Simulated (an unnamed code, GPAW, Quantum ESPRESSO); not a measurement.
# Angle-resolved view of monolayer T-MnCl2, part 5 of 8

Wanted: the bands by layer, the work function or ionisation potential, and valence spectra of monolayer T-MnCl2.

unnamed code, Quantum ESPRESSO 7.5 and GPAW 26.7.0; DFT, PBEsol, plane-wave PAW, default files, scalar-relativistic (the session's first sound run).

So far, gap on the k-mesh (eV): step 3 (relaxing the atoms, PBEsol) 1.43; step 4 (layer-resolved bands, DOS and potential, PBEsol) 1.43; step 5 (Quantum ESPRESSO: self-consistent run) 1.47.

## Step 8: Quantum ESPRESSO: bands

Level of this step: DFT, PBEsol, plane waves, ultrasoft GBRV pseudopotentials, scalar-relativistic (Quantum ESPRESSO).

The bands are solved at chosen points on the fixed potential, and their plane-wave coefficients give each state's share by layer.

bands.in

```
&control
  calculation = 'bands'
  prefix = 'pes'
  outdir = './tmp'
  pseudo_dir = './pp'
  verbosity = 'high'
/
&system
  ibrav = 0
  nat = 3
  ntyp = 2
  ecutwfc = 40.0
  ecutrho = 200.0
  occupations = 'smearing'
  nbnd = 24
  smearing = 'fd'
  degauss = 0.00147
  nspin = 2
  starting_magnetization(2) = 0.267
/
&electrons
  conv_thr = 3e-09
  mixing_beta = 0.3
  electron_maxstep = 120
  mixing_mode = 'local-TF'
  diago_full_acc = .true.
/
ATOMIC_SPECIES
Cl 35.4500 cl_pbesol_v1.4.uspp.F.UPF
Mn 54.9380 mn_pbesol_v1.5.uspp.F.UPF
CELL_PARAMETERS angstrom
 3.591569938 0.000000000 -0.000000000
 -1.795784969 3.110390806 0.000000000
 -0.000000000 -0.000000000 17.911666667
ATOMIC_POSITIONS crystal
Cl 0.333333333 0.666666667 0.577842779
Mn 0.666666667 0.333333333 0.500000000
Cl 0.000000000 -0.000000000 0.422157221
K_POINTS crystal
48
 0.33333333 0.33333333 0.00000000 1
 0.31666667 0.31666667 0.00000000 1
 0.30000000 0.30000000 0.00000000 1
 0.28333333 0.28333333 0.00000000 1
 0.26666667 0.26666667 0.00000000 1
 0.25000000 0.25000000 0.00000000 1
 ! [... 40 more points ...]
 0.36666667 0.26666667 0.00000000 1
 0.35000000 0.30000000 0.00000000 1
```

On the command line:

```bash
$ OMP_NUM_THREADS=1 mpirun -n 4 pw.x -nk 4 -in bands.in > bands.out
```

The log of the run:

```text
[banner, memory and clock lines left out]
Program PWSCF v.7.5 starts

          URL

     Atomic positions and unit cell read from directory:
     ./tmp/pes.save/

     Message from routine setup:
     using ibrav=0 with symmetry is DISCOURAGED, use correct ibrav instead

     G-vector sticks info

     bravais-lattice index     =            0
     lattice parameter (alat)  =       6.7871  a.u.
     unit-cell volume          =    1350.3050 (a.u.)^3
     number of atoms/cell      =            3
     number of atomic types    =            2
     number of electrons       =        29.00
     number of Kohn-Sham states=           24
     kinetic-energy cutoff     =      40.0000  Ry
     charge density cutoff     =     200.0000  Ry
     Exchange-correlation= SLA  PW   PSX  PSC
                           (   1   4  10   8   0   0   0)

     celldm(1)=   6.787084  celldm(2)=   0.000000  celldm(3)=   0.000000
     celldm(4)=   0.000000  celldm(5)=   0.000000  celldm(6)=   0.000000

     crystal axes: (cart. coord. in units of alat)
               a(1) = (   1.000000   0.000000  -0.000000 )
               a(2) = (  -0.500000   0.866025   0.000000 )
               a(3) = (  -0.000000  -0.000000   4.987141 )

     reciprocal axes: (cart. coord. in units 2 pi/alat)
               b(1) = (  1.000000  0.577350  0.000000 )
               b(2) = (  0.000000  1.154701  0.000000 )
               b(3) = (  0.000000  0.000000  0.200516 )

     PseudoPot. # 1 for Cl read from file:
     ./pp/cl_pbesol_v1.4.uspp.F.UPF
     Pseudo is Ultrasoft + core correction, Zval =  7.0
     Generated by new atomic code, or converted to UPF format
     Using radial grid of  909 points,  6 beta functions with:
                l(1) =   0
                l(2) =   0
                l(3) =   1
                l(4) =   1
                l(5) =   2
                l(6) =   2
     Q(r) pseudized with  8 coefficients,  rinner =    1.300   1.300   1.300
                                                       1.300   1.300

     PseudoPot. # 2 for Mn read from file:
     ./pp/mn_pbesol_v1.5.uspp.F.UPF
     Pseudo is Ultrasoft + core correction, Zval = 15.0
     Generated by new atomic code, or converted to UPF format
     Using radial grid of  859 points,  6 beta functions with:
                l(1) =   0
                l(2) =   0
                l(3) =   1
                l(4) =   1
                l(5) =   2
                l(6) =   2
     Q(r) pseudized with  8 coefficients,  rinner =    0.950   0.950   0.950
                                                       0.950   0.950

     atomic species   valence    mass     pseudopotential
     Cl                7.00    35.45000     Cl( 1.00)
     Mn               15.00    54.93800     Mn( 1.00)

     Starting magnetic structure
     atomic species   magnetization
     Cl              0.000
     Mn              0.267

     12 Sym. Ops., with inversion, found ( 6 have fractional translation)

                                    s                        frac. trans.

      isym =  1     identity

 cryst.   s( 1) = (     1          0          0      )
                  (     0          1          0      )
                  (     0          0          1      )

 cart.    s( 1) = (  1.0000000  0.0000000  0.0000000 )
                  (  0.0000000  1.0000000  0.0000000 )
                  (  0.0000000  0.0000000  1.0000000 )

      isym =  2     180 deg rotation - cart. axis [1,0,0]

 cryst.   s( 2) = (     1          0          0      )    f =( -0.3333333 )
                  (    -1         -1          0      )       (  0.3333333 )
                  (     0          0         -1      )       ( -0.0000000 )

 cart.    s( 2) = (  1.0000000  0.0000000  0.0000000 )    f =( -0.5000000 )
                  (  0.0000000 -1.0000000  0.0000000 )       (  0.2886751 )
                  (  0.0000000  0.0000000 -1.0000000 )       ( -0.0000000 )

      isym =  3     120 deg rotation - cryst. axis [0,0,1]

 cryst.   s( 3) = (     0          1          0      )
                  (    -1         -1          0      )
                  (     0          0          1      )

 cart.    s( 3) = ( -0.5000000 -0.8660254  0.0000000 )
                  (  0.8660254 -0.5000000  0.0000000 )
                  (  0.0000000  0.0000000  1.0000000 )

      isym =  4     120 deg rotation - cryst. axis [0,0,-1]

 cryst.   s( 4) = (    -1         -1          0      )
                  (     1          0          0      )
                  (     0          0          1      )

 cart.    s( 4) = ( -0.5000000  0.8660254  0.0000000 )
                  ( -0.8660254 -0.5000000  0.0000000 )
                  (  0.0000000  0.0000000  1.0000000 )

      isym =  5     180 deg rotation - cryst. axis [0,1,0]

 cryst.   s( 5) = (    -1         -1          0      )    f =( -0.3333333 )
                  (     0          1          0      )       (  0.3333333 )
                  (     0          0         -1      )       ( -0.0000000 )

 cart.    s( 5) = ( -0.5000000 -0.8660254  0.0000000 )    f =( -0.5000000 )
                  ( -0.8660254  0.5000000  0.0000000 )       (  0.2886751 )
                  (  0.0000000  0.0000000 -1.0000000 )       ( -0.0000000 )

      isym =  6     180 deg rotation - cryst. axis [1,1,0]

 cryst.   s( 6) = (     0          1          0      )    f =( -0.3333333 )
                  (     1          0          0      )       (  0.3333333 )
                  (     0          0         -1      )       ( -0.0000000 )

 cart.    s( 6) = ( -0.5000000  0.8660254  0.0000000 )    f =( -0.5000000 )
                  (  0.8660254  0.5000000  0.0000000 )       (  0.2886751 )
                  (  0.0000000  0.0000000 -1.0000000 )       ( -0.0000000 )

      isym =  7     inversion

 cryst.   s( 7) = (    -1          0          0      )    f =( -0.3333333 )
                  (     0         -1          0      )       (  0.3333333 )
                  (     0          0         -1      )       ( -0.0000000 )

 cart.    s( 7) = ( -1.0000000  0.0000000  0.0000000 )    f =( -0.5000000 )
                  (  0.0000000 -1.0000000  0.0000000 )       (  0.2886751 )
                  (  0.0000000  0.0000000 -1.0000000 )       ( -0.0000000 )

      isym =  8     inv. 180 deg rotation - cart. axis [1,0,0]

 cryst.   s( 8) = (    -1          0          0      )
                  (     1          1          0      )
                  (     0          0          1      )

 cart.    s( 8) = ( -1.0000000  0.0000000  0.0000000 )
                  (  0.0000000  1.0000000  0.0000000 )
                  (  0.0000000  0.0000000  1.0000000 )

      isym =  9     inv. 120 deg rotation - cryst. axis [0,0,1]

 cryst.   s( 9) = (     0         -1          0      )    f =( -0.3333333 )
[...]
k(    9) = (   0.2000000   0.3464102   0.0000000), wk =   0.0208333
        k(   10) = (   0.1833333   0.3175426   0.0000000), wk =   0.0208333
        k(   11) = (   0.1666667   0.2886751   0.0000000), wk =   0.0208333
        k(   12) = (   0.1500000   0.2598076   0.0000000), wk =   0.0208333
        k(   13) = (   0.1333333   0.2309401   0.0000000), wk =   0.0208333
        k(   14) = (   0.1166667   0.2020726   0.0000000), wk =   0.0208333
        k(   15) = (   0.1000000   0.1732051   0.0000000), wk =   0.0208333
        k(   16) = (   0.0833333   0.1443376   0.0000000), wk =   0.0208333
[...]
cryst. coord.
[...]
k(   41) = (   0.4666667   0.0666667   0.0000000), wk =   0.0208333
        k(   42) = (   0.4500000   0.1000000   0.0000000), wk =   0.0208333
        k(   43) = (   0.4333333   0.1333333   0.0000000), wk =   0.0208333
        k(   44) = (   0.4166667   0.1666667   0.0000000), wk =   0.0208333
        k(   45) = (   0.4000000   0.2000000   0.0000000), wk =   0.0208333
        k(   46) = (   0.3833333   0.2333333   0.0000000), wk =   0.0208333
        k(   47) = (   0.3666667   0.2666667   0.0000000), wk =   0.0208333
        k(   48) = (   0.3500000   0.3000000   0.0000000), wk =   0.0208333

     Dense  grid:    64509 G-vectors     FFT dimensions: (  36,  36, 160)

     Smooth grid:    46307 G-vectors     FFT dimensions: (  27,  27, 144)

     Check: negative core charge=   -0.000013
     Generating pointlists ...
     new r_m :   0.2870 (alat units)  1.9478 (a.u.) for type    1
     new r_m :   0.2870 (alat units)  1.9478 (a.u.) for type    2

     The potential is recalculated from file :
     ./tmp/pes.save/charge-density

     negative rho (up, down):  1.449E-02 1.469E-02
     Starting wfcs are   21 randomized atomic wfcs +    3 random wfcs

     Band Structure Calculation
     Davidson diagonalization with overlap

     Computing kpt #:     1  of    24 on this pool

     Computing kpt #:     2  of    24 on this pool

     Computing kpt #:     3  of    24 on this pool

     Computing kpt #:     4  of    24 on this pool

     Computing kpt #:     5  of    24 on this pool

     Computing kpt #:     6  of    24 on this pool

     Computing kpt #:     7  of    24 on this pool

     Computing kpt #:     8  of    24 on this pool

     Computing kpt #:     9  of    24 on this pool

     Computing kpt #:    10  of    24 on this pool

     Computing kpt #:    11  of    24 on this pool

     Computing kpt #:    12  of    24 on this pool

     Computing kpt #:    13  of    24 on this pool

     Computing kpt #:    14  of    24 on this pool

     Computing kpt #:    15  of    24 on this pool

     Computing kpt #:    16  of    24 on this pool

     Computing kpt #:    17  of    24 on this pool

     Computing kpt #:    18  of    24 on this pool

     Computing kpt #:    19  of    24 on this pool

     Computing kpt #:    20  of    24 on this pool

     Computing kpt #:    21  of    24 on this pool

     Computing kpt #:    22  of    24 on this pool

     Computing kpt #:    23  of    24 on this pool

     Computing kpt #:    24  of    24 on this pool

     ethr =  1.03E-11,  avg # of iterations = 65.6

     End of band structure calculation

 ------ SPIN UP ------------

          k = 0.3333 0.5774 0.0000 (  5769 PWs)   bands (ev):

   -83.0866 -51.9589 -51.9589 -51.9581 -17.2894 -17.2894  -7.4787  -7.2514
    -7.2514  -6.1704  -6.1137  -6.1137  -4.2838  -3.9410  -3.9410  -2.6412
    -2.6412   3.3320   5.0409   5.0409   6.5377   6.5540   6.9086   6.9086

          k = 0.3167 0.5485 0.0000 (  5781 PWs)   bands (ev):

   -83.0866 -51.9593 -51.9584 -51.9581 -17.3035 -17.2798  -7.5290  -7.2504
    -7.1861  -6.2179  -6.1222  -6.0518  -4.2807  -3.9657  -3.9226  -2.6739
    -2.6039   3.3231   5.0180   5.0373   6.5083   6.5545   6.8681   6.8927

          k = 0.3000 0.5196 0.0000 (  5759 PWs)   bands (ev):

   -83.0866 -51.9596 -51.9581 -51.9579 -17.3250 -17.2726  -7.6018  -7.2491
    -7.0679  -6.2690  -6.1429  -5.9604  -4.2700  -3.9987  -3.9070  -2.7023
    -2.5652   3.3040   4.9811   5.0001   6.4128   6.5228   6.8101   6.8381

          k = 0.2833 0.4907 0.0000 (  5765 PWs)   bands (ev):

   -83.0866 -51.9599 -51.9581 -51.9574 -17.3545 -17.2681  -7.6533  -7.2478
    -6.9429  -6.2995  -6.1769  -5.8596  -4.2510  -4.0363  -3.8941  -2.7252
    -2.5313   3.2842   4.8956   4.9745   6.2291   6.4373   6.7626   6.7643

          k = 0.2667 0.4619 0.0000 (  5759 PWs)   bands (ev):

   -83.0866 -51.9599 -51.9582 -51.9569 -17.3921 -17.2668  -7.6755  -7.2465
    -6.8227  -6.3049  -6.2235  -5.7517  -4.2260  -4.0721  -3.8840  -2.7418
    -2.5076   3.2700   4.7988   4.9288   5.9797   6.3311   6.6114   6.6771

          k = 0.2500 0.4330 0.0000 (  5763 PWs)   bands (ev):

   -83.0866 -51.9599 -51.9582 -51.9564 -17.4375 -17.2689  -7.6677  -7.2441
[...]
k = 0.2333 0.4041 0.0000 (  5767 PWs)   bands (ev):

[...]
k = 0.2167 0.3753 0.0000 (  5759 PWs)   bands (ev):

[...]
k = 0.2000 0.3464 0.0000 (  5781 PWs)   bands (ev):

[...]
k = 0.1833 0.3175 0.0000 (  5765 PWs)   bands (ev):

[...]
k = 0.1667 0.2887 0.0000 (  5765 PWs)   bands (ev):

[...]
k = 0.1500 0.2598 0.0000 (  5771 PWs)   bands (ev):

[...]
k = 0.1333 0.2309 0.0000 (  5767 PWs)   bands (ev):

[...]
k = 0.1167 0.2021 0.0000 (  5755 PWs)   bands (ev):

[...]
k = 0.1000 0.1732 0.0000 (  5753 PWs)   bands (ev):

[...]
k = 0.0833 0.1443 0.0000 (  5755 PWs)   bands (ev):

[...]
------ SPIN DOWN ----------

[...]
k = 0.4667 0.3464 0.0000 (  5778 PWs)   bands (ev):

[...]
k = 0.4500 0.3753 0.0000 (  5778 PWs)   bands (ev):

[...]
k = 0.4333 0.4041 0.0000 (  5778 PWs)   bands (ev):

[...]
k = 0.4167 0.4330 0.0000 (  5778 PWs)   bands (ev):

[...]
k = 0.4000 0.4619 0.0000 (  5767 PWs)   bands (ev):

[...]
k = 0.3833 0.4907 0.0000 (  5779 PWs)   bands (ev):

[...]
-6.3687  -5.7738  -5.3866  -5.2797  -0.2709   0.1250   0.1552   0.8126
     1.0152   4.3903   5.1943   5.9367   6.7069   6.7635   7.1181   7.2499

          k = 0.3667 0.5196 0.0000 (  5789 PWs)   bands (ev):

   -78.0741 -47.0646 -47.0618 -47.0499 -17.1193 -17.0823  -7.1317  -6.7638
    -6.5373  -5.8375  -5.3738  -5.2884  -0.1817   0.0931   0.1380   0.8260
     0.9746   4.5065   5.4268   5.8155   6.8314   6.9476   6.9842   7.2210

          k = 0.3500 0.5485 0.0000 (  5779 PWs)   bands (ev):

   -78.0741 -47.0640 -47.0626 -47.0498 -17.1059 -17.0854  -7.0345  -6.7458
    -6.6767  -5.8801  -5.3550  -5.3046  -0.1178   0.0758   0.1162   0.8530
     0.9322   4.5733   5.6055   5.7368   6.8730   6.9243   7.0914   7.1900

     XML data file, pseudopotentials, collected wavefunctions

```

A(k,E), total, spin up over k along the path and E. Zero: valence-band maximum.

Ten even steps from '_' (0.0 eV⁻¹) to '@' (6.0 eV⁻¹), each cell a mean:
```
__________..::::__..==========::__..::::..________..::::____
________________::..____....____::..______..::::::..________
__________________..::..__..::..____________________________
______________________......________________________________
____________________________________________________________
____________________________________________________________
____________________________________________________________
____________________________________________________________
____________________________________________________________
....::::::......::--==========--::::::::--==========--::....
------------------::..________..::::::::....______..::::----
______________....______________......______________________
************++++++++++==--==++++++====++++++======++********
......__....::::--====%%@@@@++====--::::::::::::::::........
________..::::::--==++--::::====----==--::......____________
::::::::..::::----..__________..::....::--==========----::::
++++++++**++====::::----==----::::==========++++++++**++++++
::----::::::------::::......::::::--::::..............----::
++====------::::::::::::::::::::::::::--::..........::--==++
________________________________________..::::::::::::..____
____________________________________________________________
____________________________________________________________
```
Columns: k along the path (Å⁻¹) from 0 to 2.76; rows upwards: E (eV) from -7.19 to 5.47.

Peaks of A(k,E) at the labelled points: for each region the eleven nearest the zero at most, each over 6 % of that point's highest, and the highest may be left out; weight and spread sum the levels within three half widths or 0.3 eV, so near peaks share levels. Peaks of the spectral function, the first 40 of 99 rows:

| point | weight on | E (eV) | A (1/eV) | weight near the peak | rms spread of levels (eV) |
| --- | --- | --- | --- | --- | --- |
| K | total | -4.69 | 5.668 | 5 | 0.228 |
| K | total | -4.45 | 8.858 | 3 | 0.114 |
| K | total | -3.83 | 11.57 | 4 | 0.105 |
| K | total | -3.61 | 5.582 | 4 | 0.105 |
| K | total | -3.03 | 8.246 | 2 | 0 |
| K | total | -1.99 | 4.509 | 1 | 0 |
| K | total | -1.65 | 8.248 | 2 | 0 |
| K | total | -0.35 | 8.016 | 2 | 0 |
| K | total | 2.21 | 5.364 | 3 | 0.087 |
| K | total | 2.39 | 8.617 | 3 | 0.087 |
| K | total | 3.19 | 8.054 | 2 | 0 |
| K | top | -4.69 | 1.969 | 1.664 | 0.226 |
| K | top | -4.45 | 3.011 | 1.037 | 0.115 |
| K | top | -3.83 | 3.59 | 1.36 | 0.115 |
| K | top | -3.61 | 2.138 | 1.36 | 0.115 |
| K | top | -3.03 | 2.639 | 0.642 | 0 |
| K | top | -1.99 | 0.286 | 0.052 | 0 |
| K | top | -1.65 | 0.808 | 0.194 | 0 |
| K | top | -0.35 | 1.769 | 0.442 | 0 |
| K | top | 2.21 | 0.425 | 0.218 | 0.09 |
| K | top | 2.39 | 0.604 | 0.218 | 0.09 |
| K | top | 3.19 | 0.947 | 0.236 | 0 |
| K | middle | -4.95 | 1.742 | 0.662 | 0.155 |
| K | middle | -4.69 | 0.798 | 0.844 | 0.235 |
| K | middle | -4.45 | 1.42 | 0.443 | 0.109 |
| K | middle | -3.81 | 2.657 | 0.706 | 0.051 |
| K | middle | -3.03 | 1.55 | 0.371 | 0 |
| K | middle | -1.99 | 2.943 | 0.661 | 0 |
| K | middle | -1.65 | 5.675 | 1.388 | 0 |
| K | middle | -0.35 | 3.256 | 0.81 | 0 |
| K | middle | 2.21 | 3.473 | 2.114 | 0.084 |
| K | middle | 2.39 | 6.365 | 2.114 | 0.084 |
| K | middle | 3.19 | 4.807 | 1.192 | 0 |
| Γ | total | -4.27 | 8.09 | 2 | 0 |
| Γ | total | -3.11 | 8.366 | 2 | 0 |
| Γ | total | -2.69 | 5.69 | 2 | 0.083 |
| Γ | total | -2.53 | 6.357 | 4 | 0.179 |
| Γ | total | -2.23 | 16.16 | 7 | 0.139 |
| Γ | total | -1.75 | 4.988 | 1 | 0 |
| Γ | total | -0.01 | 7.974 | 2 | 0 |

Levels are drawn here with a half width of 0.08 eV, so heights of A(k,E) don't compare between steps with other widths.

(Part 5 of 8 ends here.)

[Logs are printed without paths, hosts, clocks, repeated set-up lines and the standing remarks that a program may print on its own settings, such as how far it seeks lower states.]

[Hosts, paths, dates, database ids (printed as entryN), source tags and the programs' standing remarks are cut or masked in the printed files.]

[Maps of the electrostatic potential energy from the unnamed code leave out the sawtooth potential of an applied field or a dipole correction, so their vacuum need not be flat; work functions include it.]
